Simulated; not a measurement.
**Collinear magnetic orders of CaMn2As2**

Aim: find out whether CaMn2As2 carries moments, and which collinear order costs least.

Calculated with an electronic-structure code; PBEsol; plane-wave spin-polarised DFT, collinear, PAW, self-consistent single point; PAW set soft_1.

**1. The structure**

The structure is trigonal, space group P-3m1 (No. 164). Conventional cell: a = 4.000 Å, b = 4.000 Å, c = 6.996 Å, α = 90.00°, β = 90.00°, γ = 120.00°. Ca has 6 As at 2.99 Å nearest. Nearest to Mn lie 4 As at 2.41 to 2.44 Å. As has 4 Mn at 2.41 to 2.44 Å and 3 Ca at 2.99 Å nearest. Farther neighbours are not listed.

Structure file:

```cif
data_structure
_symmetry_space_group_name_H-M 'P-3m1'
_symmetry_Int_Tables_number 164
_cell_length_a 4.0003
_cell_length_b 4.0003
_cell_length_c 6.9955
_cell_angle_alpha 90.000
_cell_angle_beta 90.000
_cell_angle_gamma 120.000
_cell_volume 96.95
loop_
_atom_site_label
_atom_site_type_symbol
_atom_site_symmetry_multiplicity
_atom_site_Wyckoff_symbol
_atom_site_fract_x
_atom_site_fract_y
_atom_site_fract_z
_atom_site_occupancy
Ca1 Ca 1 a 0.00000 0.00000 0.00000 1
Mn1 Mn 2 d 0.33333 0.66667 0.61587 1
As1 As 2 d 0.66667 0.33333 0.72910 1
```

**2. Run 1 (ferro ++)**

The first start has every moment pointing the same way.

The input, input.yaml:

```yaml
crystal:
  lattice:
    - [4.0003377127, 0.0, 0.0]
    - [-2.0001688564, 3.4643940829, 0.0]
    - [0.0, 0.0, 6.995535]
  atoms:
    - { symbol: Ca, position: [0.0, 0.0, 0.0] }
    - { symbol: Mn, position: [0.33333333, 0.66666667, 0.615869], spin: 3.5 }
    - { symbol: Mn, position: [0.66666667, 0.33333333, 0.384131], spin: 3.5 }
    - { symbol: As, position: [0.66666667, 0.33333333, 0.729099] }
    - { symbol: As, position: [0.33333333, 0.66666667, 0.270901] }
magnetization:
  spin_polarized: true
kpoints:
  mp_grid: { grid: [12, 12, 6] }
hamiltonian:
  xc: pbesol
  pseudopotentials: { kind: paw, paw: { folder: soft_1 }, xc_functional: pbe }
scf:
  occupations: { method: fermi_dirac, width: 0.1 }
  lower_state_search: "off"
checkpoint:
  write: ground.run
  compress: false
  write_wavefunctions: false
  write_every: 100000
```

Launch:

```console
$ dft run input.yaml --threads 4 --pin off --max-ram 8192MiB --backend cpu --events-out ev --progress --plain --runs-dir out
```

Numbers of over 12 decimals in the logs are rounded to 6 here.

The program printed:

```text
Engine: dft, x86_64-unknown-linux-gnu
Pseudopotentials: kind: paw
Pseudopotential: Ca, paw, valence charge 10, recommended cutoff 420 eV (normal), soft_1/Ca.paw
Pseudopotential: Mn, paw, valence charge 15, recommended cutoff 420 eV (normal), soft_1/Mn.paw
Pseudopotential: As, paw, valence charge 15, recommended cutoff 420 eV (normal), soft_1/As.paw
Functional definition: PBEsol
  exchange = pbesol_x
  correlation = pbesol_c
Crystal: 5 atoms, lattice volume = 96.949 Å³
Basis set: ecut = 420 eV, 1919 PW (Γ)
Bands: 47, of which v1, the nominal top of the filled ones, is band 35 counted from 1 (34 counted from 0)
Symmetry: 12 space group operations
Space group: P-3m1 (ITA 164), of the structure as read, at distance tolerance 4.6e-5 Å
Magnetic group: BNS 164.85 (UNI 1315), of the structure as read, at distance tolerance 4.6e-5 Å
k-points: 100 of 864
Non-local potential: Ca, projectors of the file, l = 0: 3, l = 1: 2, l = 2: 2
Non-local potential: Mn, projectors of the file, l = 0: 3, l = 1: 2, l = 2: 3, l = 3: 1
Non-local potential: As, projectors of the file, l = 0: 2, l = 1: 2, l = 2: 3, l = 3: 1
PAW form: soft (Blöchl's): semilocal exchange-correlation on the pseudo side does not see the compensation charge
PAW frozen core: Ca, regenerated for the run's functional, and the local potential with it (the file was generated under x = pbe(κ = 0.804, μ = 0.219515), c = pbe(β = 0.066725))
PAW frozen core: Mn, regenerated for the run's functional, and the local potential with it (the file was generated under x = pbe(κ = 0.804, μ = 0.219515), c = pbe(β = 0.066725))
PAW frozen core: As, regenerated for the run's functional, and the local potential with it (the file was generated under x = pbe(κ = 0.804, μ = 0.219515), c = pbe(β = 0.066725))
PAW one-centre angular grid: Ca, 110 points (default); XC on 64 Gauss nodes
PAW one-centre angular grid: Mn, 590 points (default); XC on 64 Gauss nodes
PAW one-centre angular grid: As, 590 points (default); XC on 64 Gauss nodes
Initial density: superposition of atomic densities (chi_scale 0.1, normalization cell, long waves kept (reshape's long-wave potential 0.10 eV rms))
Starting moments: Σ|m| = 7 μB on 2 of 5 sites
Initial wavefunctions: pseudopotential atomic-orbital guess
Functional: x = pbesol(κ = 0.804, μ = 0.123457), c = pbesol(β = 0.046)
SCF iter   1: F=—  HF=-19161.163824 eV  |F-HF|=—  |Δ(HF+E_count)|=         —  Δρ=6.13e-2 (↑3.25e-2 ↓6.13e-2)  dr2=8.82e0  dr2_m=3.80e-1  M=5.478 μB ∫|m|=6.186 μB  β_m=0.30  ethr=3.10e-3  ⟨swp⟩=8.6  Hψ=41578  notcnv=0  defer=3
preconditioner: auto → Kerker (q_TF=auto, 2.584 Å⁻¹)  [metal: Δε(μ)=0.005 eV  Ē_g=6.476 eV  σ=0.100 eV  W_gap=0.01  n_scr=34 (ndim 8)  ℏωp=19.2 eV  f_vac=0.000  D(μ)=4.67/eV (n_scr^D=36)]
spin=Collinear: Kerker preconditioning applied to the charge; magnetization (m = ρ↑ − ρ↓) channel mixes plain (no charge-response kernel on spin).
SCF iter   2: F=—  HF=-19160.101667 eV  |F-HF|=—  |Δ(HF+E_count)|=    1.06e0  Δρ=2.70e-2 (↑2.70e-2 ↓2.28e-2)  dr2=2.43e0  dr2_m=2.83e-1  M=5.810 μB ∫|m|=6.425 μB  β_m=0.30  ethr=3.10e-3  ⟨swp⟩=3.2  Hψ=18063  notcnv=0  defer=294
Mixer restart at iter 2: flushing history
spin-set hold released at iteration 2 (the charge has settled, or the pull on large starting moments outlasts its swing): the magnetisation degrees of freedom join the quasi-Newton model from the next iteration; the mixer history was flushed
SCF iter   3: F=—  HF=-19159.803759 eV  |F-HF|=—  |Δ(HF+E_count)|=   2.98e-1  Δρ=2.31e-2 (↑1.65e-2 ↓2.31e-2)  dr2=1.18e0  dr2_m=2.00e-1  M=5.670 μB ∫|m|=6.297 μB  β_m=0.62  ethr=3.10e-3  ⟨swp⟩=2.2  Hψ=11275  notcnv=0  defer=290
SCF iter   4: F=—  HF=-19159.707194 eV  |F-HF|=—  |Δ(HF+E_count)|=   9.66e-2  Δρ=2.94e-2 (↑2.94e-2 ↓9.52e-3)  dr2=1.64e0  dr2_m=1.05e-1  M=5.481 μB ∫|m|=6.045 μB  β_m=0.53  ethr=1.68e-3  ⟨swp⟩=3.2  Hψ=15306  notcnv=0  defer=291
SCF iter   5: F=—  HF=-19159.522250 eV  |F-HF|=—  |Δ(HF+E_count)|=   1.85e-1  Δρ=5.85e-3 (↑5.85e-3 ↓2.40e-3)  dr2=5.28e-2  dr2_m=9.18e-3  M=5.316 μB ∫|m|=5.908 μB  β_m=0.70  ethr=1.68e-3  ⟨swp⟩=2.8  Hψ=15114  notcnv=0  defer=307
SCF iter   6: F=—  HF=-19159.522248 eV  |F-HF|=—  |Δ(HF+E_count)|=   1.34e-6  Δρ=3.60e-3 (↑3.60e-3 ↓1.16e-3)  dr2=2.26e-2  dr2_m=2.40e-3  M=5.254 μB ∫|m|=5.831 μB  β_m=0.73  ethr=7.54e-5  ⟨swp⟩=2.4  Hψ=12380  notcnv=0  defer=307
SCF iter   7: F=—  HF=-19159.520015 eV  |F-HF|=—  |Δ(HF+E_count)|=   2.23e-3  Δρ=1.29e-3 (↑4.75e-4 ↓1.29e-3)  dr2=3.21e-3  dr2_m=3.00e-4  M=5.209 μB ∫|m|=5.786 μB  β_m=0.86  ethr=3.22e-5  ⟨swp⟩=2.4  Hψ=13308  notcnv=0  defer=307
SCF iter   8: F=—  HF=-19159.520317 eV  |F-HF|=—  |Δ(HF+E_count)|=   3.02e-4  Δρ=7.39e-4 (↑6.48e-4 ↓7.39e-4)  dr2=2.22e-3  dr2_m=7.44e-6  M=5.188 μB ∫|m|=5.762 μB  β_m=0.80  ethr=4.59e-6  ⟨swp⟩=2.0  Hψ=11145  notcnv=0  defer=307
SCF iter   9: F=—  HF=-19159.519993 eV  |F-HF|=—  |Δ(HF+E_count)|=   3.24e-4  Δρ=2.43e-4 (↑2.43e-4 ↓1.39e-4)  dr2=1.27e-4  dr2_m=4.00e-6  M=5.182 μB ∫|m|=5.752 μB  β_m=0.90  ethr=3.18e-6  ⟨swp⟩=3.0  Hψ=14780  notcnv=0  defer=307
SCF iter  10: F=—  HF=-19159.519999 eV  |F-HF|=—  |Δ(HF+E_count)|=   6.02e-6  Δρ=4.21e-5 (↑4.21e-5 ↓3.64e-5)  dr2=5.74e-6  dr2_m=5.22e-7  M=5.179 μB ∫|m|=5.751 μB  β_m=0.95  ethr=1.82e-7  ⟨swp⟩=2.0  Hψ=10632  notcnv=0  defer=307
SCF iter  11: F=—  HF=-19159.519997 eV  |F-HF|=—  |Δ(HF+E_count)|=   1.27e-6  Δρ=1.27e-5 (↑9.27e-6 ↓1.27e-5)  dr2=6.93e-7  dr2_m=1.33e-8  M=5.178 μB ∫|m|=5.749 μB  β_m=0.98  ethr=8.20e-9  ⟨swp⟩=2.0  Hψ=14564  notcnv=0  defer=307
SCF iter  12: F=—  HF=-19159.519997 eV  |F-HF|=—  |Δ(HF+E_count)|=   7.10e-8  Δρ=8.74e-6 (↑8.74e-6 ↓6.00e-6)  dr2=3.51e-7  dr2_m=2.17e-9  M=5.178 μB ∫|m|=5.749 μB  β_m=0.96  ethr=9.90e-10  ⟨swp⟩=3.0  Hψ=15436  notcnv=0  defer=307
SCF iter  13: F=-19159.519997 eV  HF=-19159.519997 eV  |F-HF|=5.79e-8  |Δ(HF+E_count)|=   2.75e-8  Δρ=3.43e-6 (↑3.43e-6 ↓2.71e-6)  dr2=5.96e-8  dr2_m=1.78e-10  M=5.178 μB ∫|m|=5.749 μB  ethr=1.43e-10  ⟨swp⟩=8.1  Hψ=26218  notcnv=0
SCF 1 converged in 13 iterations: F = -19159.519997 eV  dr2 = 5.96e-8
  greatest PAW one-centre occupation: 1.000 electrons in one spin orbital (limit 2), on the Mn atom at site 2 (counted from 0), in its partial waves of l = 0
SCF converged after 13 iterations
Magnetization: 5.1780 μB (37.5890 up, 32.4110 down)
Absolute magnetization: 5.7477 μB (∫|ρ↑−ρ↓|, with the PAW one-centre terms)
Spin contamination: 0.1953 ħ² per cell (⟨S²⟩ above its minimum at these occupations)
Per-site moments (μB) at R_I (Å): [(-0.00298457, 1.232376), (2.486258, 0.995460), (2.486258, 0.995460), (-0.084820, 0.995460), (-0.084820, 0.995460)]
Free energy (F): -19159.519997 eV
Harris-Foulkes:  -19159.519997 eV  (|F-HF|=5.79e-8)
Internal energy: -19159.390206 eV  (E = F + TS)
E sigma→0 (E₀):  -19159.455102 eV
Entropy (-TS):   -0.129791 eV (-25.958 meV/atom)
Fermi energy:    10.840631 eV
--- Per-component energies (eV) ---
  E_band       = -1141.535824
  E_kinetic    = 1087.579955
  E_local      = -10447.036889  (includes V_loc(G=0)·N_el)
  E_nonlocal   = 233.288848
  E_hartree    = 4786.428492
  E_xc         = -483.363075
  E_vxc        = -583.892330  (∫ρ·V_xc dr)
  E_paw        = -7385.788744  (= ΣΔE_a)
  E_vpaw       = -1004.351759  (= ΣTr[D̂ρ^β])
  E_aug_tail   = 0.000173  (compensation charges beyond the density's cutoff)
  E_ewald      = -6952.889922
  E_core_change = 2.390956  (= ΣΔE_core)
  E_smearing   = -0.129791  (= −TS)
  E_closure    = 0.000000  (closes the sum)
  Σ components = -19159.519997   (vs F -19159.519997, Δ=0.00e0)
```

It took 15 s on 4 threads of Intel Xeon Platinum 8223CL at 3.00GHz (Skylake/Cascade Lake), shared host; peak memory 0.89 GiB; 54 s of CPU time.

The column dr2 measures how far the density is from self-consistency, as an energy; F and HF (Harris–Foulkes) agree once it is small.

Site moment by atom:

```
atom  site moment (μB)
 Ca1              0.00
 Mn2              2.49
 Mn3              2.49
 As4             -0.08
 As5             -0.08
```

The run ends ferromagnetic, with moments up to 2.49 μB.

**3. Order 2, typed as antiferro +−**

Now an order with opposed moments, at the same cutoff and smearing.

Edit input.yaml of step 2 so:

```diff
@@ -8,3 +8,3 @@
     - { symbol: Mn, position: [0.33333333, 0.66666667, 0.615869], spin: 3.5 }
-    - { symbol: Mn, position: [0.66666667, 0.33333333, 0.384131], spin: 3.5 }
+    - { symbol: Mn, position: [0.66666667, 0.33333333, 0.384131], spin: -3.5 }
     - { symbol: As, position: [0.66666667, 0.33333333, 0.729099] }
```

The program printed:

```text
[...]
Crystal: 5 atoms, lattice volume = 96.949 Å³
Basis set: ecut = 420 eV, 1919 PW (Γ)
Bands: 47, of which v1, the nominal top of the filled ones, is band 35 counted from 1 (34 counted from 0)
Symmetry: 6 space group operations
[...]
k-points: 100 of 864 (time reversal used)
[...]
Starting moments: Σ|m| = 7 μB on 2 of 5 sites
Starting magnetic order: antiferromagnet; an inversion exchanges its spin sublattices: spin-degenerate at every k-point
[...]
SCF iter   1: F=—  HF=-19161.448463 eV  |F-HF|=—  |Δ(HF+E_count)|=         —  Δρ=4.21e-2 (↑4.21e-2 ↓4.21e-2)  dr2=7.31e0  dr2_m=7.72e-2  M=0.000 μB ∫|m|=6.640 μB  β_m=0.30  ethr=3.10e-3  ⟨swp⟩=8.1  Hψ=41681  notcnv=0  defer=62
[...]
SCF iter  17: F=-19159.887906 eV  HF=-19159.887906 eV  |F-HF|=4.13e-8  |Δ(HF+E_count)|=  2.36e-10  Δρ=3.16e-6 (↑3.16e-6 ↓2.88e-6)  dr2=4.26e-8  dr2_m=3.93e-10  M=-0.000 μB ∫|m|=7.179 μB  ethr=3.91e-11  ⟨swp⟩=1.0  Hψ=21303  notcnv=0
SCF 1 converged in 17 iterations: F = -19159.887906 eV  dr2 = 4.26e-8
[...]
SCF converged after 17 iterations
an eigenvalue changed by more than its tolerance at an iteration that met the thresholds in force, so the SCF went on 1 time: the last check found none over its tolerance
Magnetization: -0.0000 μB (35.0000 up, 35.0000 down)
Absolute magnetization: 7.1820 μB (∫|ρ↑−ρ↓|, with the PAW one-centre terms)
[...]
Per-site moments (μB) at R_I (Å): [(-6.720561732117396e-7, 1.232376), (3.109927, 0.995460), (-3.109948, 0.995460), (-0.013585, 0.995460), (0.013589, 0.995460)]
Free energy (F): -19159.887906 eV
[...]
Internal energy: -19159.800840 eV  (E = F + TS)
E sigma→0 (E₀):  -19159.844373 eV
Entropy (-TS):   -0.087066 eV (-17.413 meV/atom)
Fermi energy:    11.058655 eV
[...]
```

Elapsed: 28 s, on 4 threads; peak memory 0.91 GiB.

Site moment by atom:

```
atom  site moment (μB)
 Ca1              0.00
 Mn2              3.11
 Mn3             -3.11
 As4             -0.01
 As5              0.01
```

The run ends antiferromagnetic, with moments up to 3.11 μB, 73.6 meV an atom below the first run in free energy.

**4. Start 3: antiferro q=(0,1/2,0) +−−+**

Wavevectors q are in fractions of the reciprocal vectors of the first cell as typed.

This order needs a doubled cell of 10 atoms.

input.yaml, the sections that differ from step 3:

```yaml
crystal:
  lattice:
    - [4.0003377127, 0.0, 0.0]
    - [-4.0003377128, 6.9287881658, 0.0]
    - [0.0, 0.0, 6.995535]
  atoms:
    - { symbol: Ca, position: [0.0, 0.0, 0.0] }
    - { symbol: Ca, position: [0.0, 0.5, 0.0] }
    - { symbol: Mn, position: [0.33333333, 0.333333335, 0.615869], spin: 3.5 }
    - { symbol: Mn, position: [0.33333333, 0.833333335, 0.615869], spin: -3.5 }
    - { symbol: Mn, position: [0.66666667, 0.166666665, 0.384131], spin: -3.5 }
    - { symbol: Mn, position: [0.66666667, 0.666666665, 0.384131], spin: 3.5 }
    - { symbol: As, position: [0.66666667, 0.166666665, 0.729099] }
    - { symbol: As, position: [0.66666667, 0.666666665, 0.729099] }
    - { symbol: As, position: [0.33333333, 0.333333335, 0.270901] }
    - { symbol: As, position: [0.33333333, 0.833333335, 0.270901] }
kpoints:
  mp_grid: { grid: [12, 6, 6] }
# magnetization, hamiltonian, scf, checkpoint: as in step 3
```

The program printed:

```text
[...]
Crystal: 10 atoms, lattice volume = 193.899 Å³
Basis set: ecut = 420 eV, 3817 PW (Γ)
Bands: 93, of which v1, the nominal top of the filled ones, is band 70 counted from 1 (69 counted from 0)
Symmetry: 4 space group operations
[...]
k-points: 134 of 432
[...]
Starting moments: Σ|m| = 14 μB on 4 of 10 sites
[...]
Free energy (F): -38319.454327 eV
[...]
Internal energy: -38319.254513 eV  (E = F + TS)
E sigma→0 (E₀):  -38319.354420 eV
Entropy (-TS):   -0.199814 eV (-19.981 meV/atom)
Fermi energy:    10.894022 eV
[...]
[key lines of the parts left out:]
SCF converged after 14 iterations
Magnetization: 0.0000 μB (70.0000 up, 70.0000 down)
```

Wall time 43 s (4 threads); peak memory 2.6 GiB; 2.8 min of CPU time.

Site moment by atom:

```csv
atom,site moment (μB)
Ca1,0.00
Ca2,0.00
Mn3,3.10
Mn4,-3.10
Mn5,-3.10
Mn6,3.10
As7,-0.01
As8,0.01
As9,0.01
As10,-0.01
```

The run ends antiferromagnetic, with moments up to 3.10 μB, 41.4 meV an atom below the first run in free energy.

[end of part 1 of 2]

[Logs and program files are shortened in this print: banners, set-up blocks, solver, clock and traceback lines can be left out without a mark of their own.]

[Logs are printed without paths, hosts, clocks, repeated set-up lines and the standing remarks that a program may print on its own settings, such as how far it seeks lower states.]

[Hosts, paths, dates, database ids (printed as entryN), source tags and the programs' standing remarks are cut or masked in the printed files.]

[Where a cell is said to come from a database of computed structures, the database is the Materials Project.]
